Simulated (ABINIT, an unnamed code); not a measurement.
# ZnSiAs2 (I-42d): changed settings of a GW run in ABINIT, part 2 of 2

Aim: change inputs of a GW run on ZnSiAs2 (I-42d) and see what moves.

ABINIT 10.8.3; LDA and many-body steps on it, plane waves. Known limits of the many-body steps: not at the basis limit; mesh may overstate the screening; no spin-orbit coupling; coarse k mesh.

So far. Step 3 (Base): The gap on the mesh goes from 0.93 eV to 1.13 eV, a correction of +0.20 eV. Step 4 (Broadening of the poles): Against G0W0 in ABINIT (2×2×2 mesh, 183 bands, screening to 114.3 eV, Godby-Needs plasmon pole), the gap moves by +0.000 eV.

**5. Another k mesh than the file's**

Level of this step: G0W0 on LDA, plane waves, norm-conserving pseudopotentials (ABINIT).

run.abi reads:

```
acell 3*1.0 Angstrom
rprim 
  -2.803481440100 2.803481440100 5.469340040600
  2.803481440100 -2.803481440100 5.469340040600
  2.803481440100 2.803481440100 -5.469340040600
ntypat 3
znucl 30 14 33
natom 8
typat 1 1 2 2 3 3 3 3
xred 
  0.000000000000 0.000000000000 0.000000000000
  0.750000000000 0.250000000000 0.500000000000
  0.500000000000 0.500000000000 0.000000000000
  0.250000000000 0.750000000000 0.500000000000
  0.875000000000 0.862208280000 0.487208280000
  0.137791720000 0.625000000000 0.012791720000
  0.612208280000 0.125000000000 0.987208280000
  0.375000000000 0.387791720000 0.512791720000
pp_dirpath "pseudos"
pseudos "Zn.upf, Si.upf, As.upf"
ecut 44
ngkpt 3 3 3
nshiftk 1
shiftk 0 0 0
kptopt 1
chksymbreak 0
istwfk *1
occopt 1
irdwfk 1
optdriver 4
nband 183
gwcalctyp 0
ecutsigx 44
symsigma 1
nkptgw 1
kptgw 
  0.0000000000 0.0000000000 0.0000000000
bdgw 
  68 72
ecuteps 4.2
irdscr 1
ppmodel 1
indata_prefix "in"
outdata_prefix "out"
tmpdata_prefix "tmp"
gwmem 00
```

Command:

```sh
$ OMP_NUM_THREADS=1 mpirun -n 16 abinit run.abi > log
```

What it wrote:

```text
.Version 10.8.3 of ABINIT. v10.8.2 released Aug 2026.

 Symmetries : space group I-4 2 d (#122); Bravais tI (body-center tetrag.)
================================================================================
 Values of the parameters that define the memory need of the present run
     intxc =       0    ionmov =       0      iscf =       7    lmnmax =       6
     lnmax =       6     mgfft =      80  mpssoang =       3    mqgrid =    3001
     natom =       8  nloc_mem =       1    nspden =       1   nspinor =       1
    nsppol =       1      nsym =       8    n1xccc =    2501    ntypat =       3
    occopt =       1   xclevel =       1
-    mband =         183        mffmem =           1         mkmem =           1
       mpw =       16215          nfft =      512000          nkpt =           6
================================================================================
  Rough estimation (10% accuracy) of disk space for files :
================================================================================

--------------------------------------------------------------------------------
------------- Echo of variables that govern the present computation ------------
--------------------------------------------------------------------------------
 -outvars: echo values of preprocessed input variables --------
            acell      1.8897261259E+00  1.8897261259E+00  1.8897261259E+00 Bohr

             bdgw          68      72
      chksymbreak           0
             ecut      4.40000000E+01 Hartree
          ecuteps      4.20000000E+00 Hartree
         ecutsigx      4.40000000E+01 Hartree
          ecutwfn      4.40000000E+01 Hartree
-          fftalg         312
            gwmem           0
           irdscr           1
           irdwfk           1

[...]
12 -1012 2 -1 1326                            pspcod,pspxc,lmax,lloc,mmax
     nproj     2     2     2
  pspatm : epsatm=   24.70505022
         --- l  ekb(1:nproj) -->
[...]
1   -6.627970   -2.087645
             2  -10.058836   -4.332574
 pspatm: atomic psp has been read  and splines computed

   2.31869281E+04                                ecore*ucvol(ha*bohr**3)
--------------------------------------------------------------------------------

--- !ERROR
message: |
    Cannot continue, basic dimensions/parameters reported in the header do not agree with input file.
    Check consistency between the content of the WFK external file and the input file.

--- !ERROR
message: |
    Cannot continue, basic dimensions/parameters reported in the header do not agree with input file.
    Check consistency between the content of the WFK external file and the input file.

--- from the log ---
Cannot continue, basic dimensions/parameters reported in the header do not agree with input file.
#6  0xb060ceeace13 in ???
#7  0x466988366573 in __libc_start_call_main
#8  0x466988366657 in __libc_start_main_impl
#9  0xb060ceea206f in ???
#1  0xbaf3b509a4c7 in ???
#2  0xbaf3b43c9ccf in ???
#3  0xbaf3b43d3853 in ???
#4  0xbaf3b433b927 in ???
#5  0xbaf3b432651f in ???
#6  0xbaf3b432ce13 in ???
#7  0x56d779786573 in __libc_start_call_main
#1  0xc0bd9836a4c7 in ???
#2  0xc0bd97699ccf in ???
#3  0xc0bd976a3853 in ???
#4  0xc0bd9760b927 in ???
#5  0xc0bd975f651f in ???
#6  0xc0bd975fce13 in ???
#7  0x463ea35f6573 in __libc_start_call_main
#8  0x463ea35f6657 in __libc_start_main_impl
#9  0xc0bd975f206f in ???
#10  0xffffffffffffffff in ???
#1  0xb5d1d4caa4c7 in ???
#2  0xb5d1d3fd9ccf in ???
#3  0xb5d1d3fe3853 in ???
#4  0xb5d1d3f4b927 in ???
#5  0xb5d1d3f3651f in ???
#6  0xb5d1d3f3ce13 in ???
#7  0x5c084c916573 in __libc_start_call_main
#8  0x5c084c916657 in __libc_start_main_impl
#9  0xb5d1d3f3206f in ???
#10  0xffffffffffffffff in ???
#7  0x406da2096573 in __libc_start_call_main
#8  0x406da2096657 in __libc_start_main_impl
    Check consistency between the content of the WFK external file and the input file.
```

The run stopped with an error.

The program's words: Cannot continue, basic dimensions/parameters reported in the header do not agree with input file. #7  0x466988366573 in __libc_start_call_main #8  0x466988366657 in __libc_start_main_impl #7  0x56d779786573 in __libc_start_call_main #7  0x463ea35f6573 in __libc_start_call_main #8  0x463ea35f6657 in __libc_start_main_impl #7  0x5c084c916573 in __libc_start_call_main #8  0x5c084c916657 in __libc_sta

The fault put into this input: another k mesh than the file's.

**6. The runs together**

| run | mesh | bands | screening cutoff (eV) | DFT gap (eV) | gap on the mesh (eV) | direct (eV) | ε∞ used |
| --- | --- | --- | --- | --- | --- | --- | --- |
| base | 2×2×2 | 183 | 114.3 | 0.933 | 1.132 | 1.132 | 42.50 |
| broadening of the poles | 2×2×2 | 183 | 114.3 | 0.933 | 1.132 | 1.132 | 42.50 |

**7. Results**

```json
{"base": "1.132 eV", "broadening of the poles": "1.132 eV", "known limits": "not at the basis limit; mesh may overstate the screening; no spin-orbit coupling; coarse k mesh"}
```

In words: Broadening of the poles: no change against base (keys changed: zcut). Bands and cutoff are finite, so the gap is not at the basis limit. The miss can reach some tenths of an eV and take either sign; the mesh is an error of its own. In the G0W0 runs levels were corrected at 1 k point alone, so a gap called «on the mesh» is the least over those, and an edge elsewhere would be missed. The 2×2×2 mesh is coarse for this cell, which bears on the long-range parts of exchange and screening. The RPA ε∞ on this mesh reaches over 25; with a narrow direct gap a coarse mesh can overstate it, and the correction is then too small. The many-body steps are scalar-relativistic: spin-orbit coupling is not in them.

[Paths, hosts, dates, memory and timing lines, banners, echoed tables and standing remarks are left out of the program output.]

[Logs are printed without paths, hosts, clocks, repeated set-up lines and the standing remarks that a program may print on its own settings, such as how far it seeks lower states.]

[Runs of the session that timed out or met a known fault of the program may be left out.]

[Hosts, paths, dates, database ids (printed as entryN), source tags and the programs' standing remarks are cut or masked in the printed files.]

[G0W0 gaps are taken among the corrected bands and points alone; a level outside them can change the order at an edge.]

[Where the unnamed code stands beside ABINIT at settings called matched, ABINIT's density can come from a denser mesh and the files from another edition; pairs whose starting gaps differed by over 0.03 eV were left out, so agreement reads better than it is.]
